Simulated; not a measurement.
## SiO2 (P4_2/mnm): gap on mesh against volume, fitted and tested on a withheld row

System: SiO2 (P4_2/mnm), 4 O and 2 Si in the cell. From the study “SiO2 (P4_2/mnm): zone-centre modes under pressure”.

Method: DFT PBE, scalar-relativistic, plane waves, PAW; PAW set soft_1. Settings shared by all rows: cutoff 420 eV. Only the zone centre was solved, so an instability at another wavevector cannot show here.

Each row is one cell with its response, relaxed at fixed volume as far as symmetry leaves anything free; energies are extrapolated to zero smearing, and E0 is that at rest; the axis is the Cartesian z axis of the cell; shape and atoms are relaxed in each cell where symmetry leaves them free.

The table, with one value held back:

```
volume (Å³/atom)  gap on mesh (eV)
          7.2394             6.766
          7.4003                 ?
          7.5612             6.012
          7.7221             5.669
          7.8829             5.348
          7.9634             5.196
          8.0438             5.051
          8.2047             4.778
          8.3656             4.532
          8.5265             4.314
```

Fit the rows given and predict the gap on mesh at volume = 7.4003 Å³/atom.

**Law.** While the same band edges bound the gap, it moves smoothly with the deformation; a parabola in u = ln(V/7.9634) holds the slope and its change. In symbols, E_g = c0 + c1 u + c2 u², with gap on mesh in eV.

**Fit.** Least squares on 9 rows gives c0 = 5.1979, c1 = -14.4846 and c2 = 21.1357.

```
volume (Å³/atom)          u  computed     fit  computed − fit
          7.2394  -0.095318     6.766  6.7706         -0.0046
          7.5612  -0.051826     6.012  6.0054          0.0066
          7.7221   -0.03077     5.669  5.6636          0.0054
          7.8829   -0.01016     5.348  5.3472          0.0008
          7.9634          0     5.196  5.1979         -0.0019
          8.0438   0.010046     5.051  5.0545         -0.0035
          8.2047   0.029851     4.778  4.7844         -0.0064
          8.3656   0.049272     4.532  4.5355         -0.0035
          8.5265   0.068323     4.314  4.3069          0.0071
```

The slope at u = 0 is -14.5 eV per unit of ln V, the volume deformation potential of the gap.

**Prediction.** At volume = 7.4003 Å³/atom, u = -0.073336, so the law predicts 6.3738 eV. The computed value is 6.378 eV, 0.0042 above the prediction (0.1 % of it). The row lies between fitted rows, so this is an interpolation. The miss is about equal to the rms residual of the fit, 0.0049.

Measured cost of this study's runs, whether or not they are used above (PBE, SiO2, 6 atoms, cutoff 420 eV), all on 4 threads of Intel Xeon Platinum 8259CL at 2.50GHz (Skylake/Cascade Lake), shared host:

| run | k-mesh | runs | wall time |
| --- | --- | --- | --- |
| cell relaxation | 6×6×8 | 1 | 6 s |
| cell relaxation | 8×8×8 | 10 | 2.7 to 12 s each |
| DFPT phonons and Raman tensors | 8×8×8 | 1 | 2 min |
| DFPT phonons | 8×8×8 | 9 | 49 to 58 s each |

[Logs are printed without paths, hosts, clocks, repeated set-up lines and the standing remarks that a program may print on its own settings, such as how far it seeks lower states.]

[Hosts, paths, dates, database ids (printed as entryN), source tags and the programs' standing remarks are cut or masked in the printed files.]
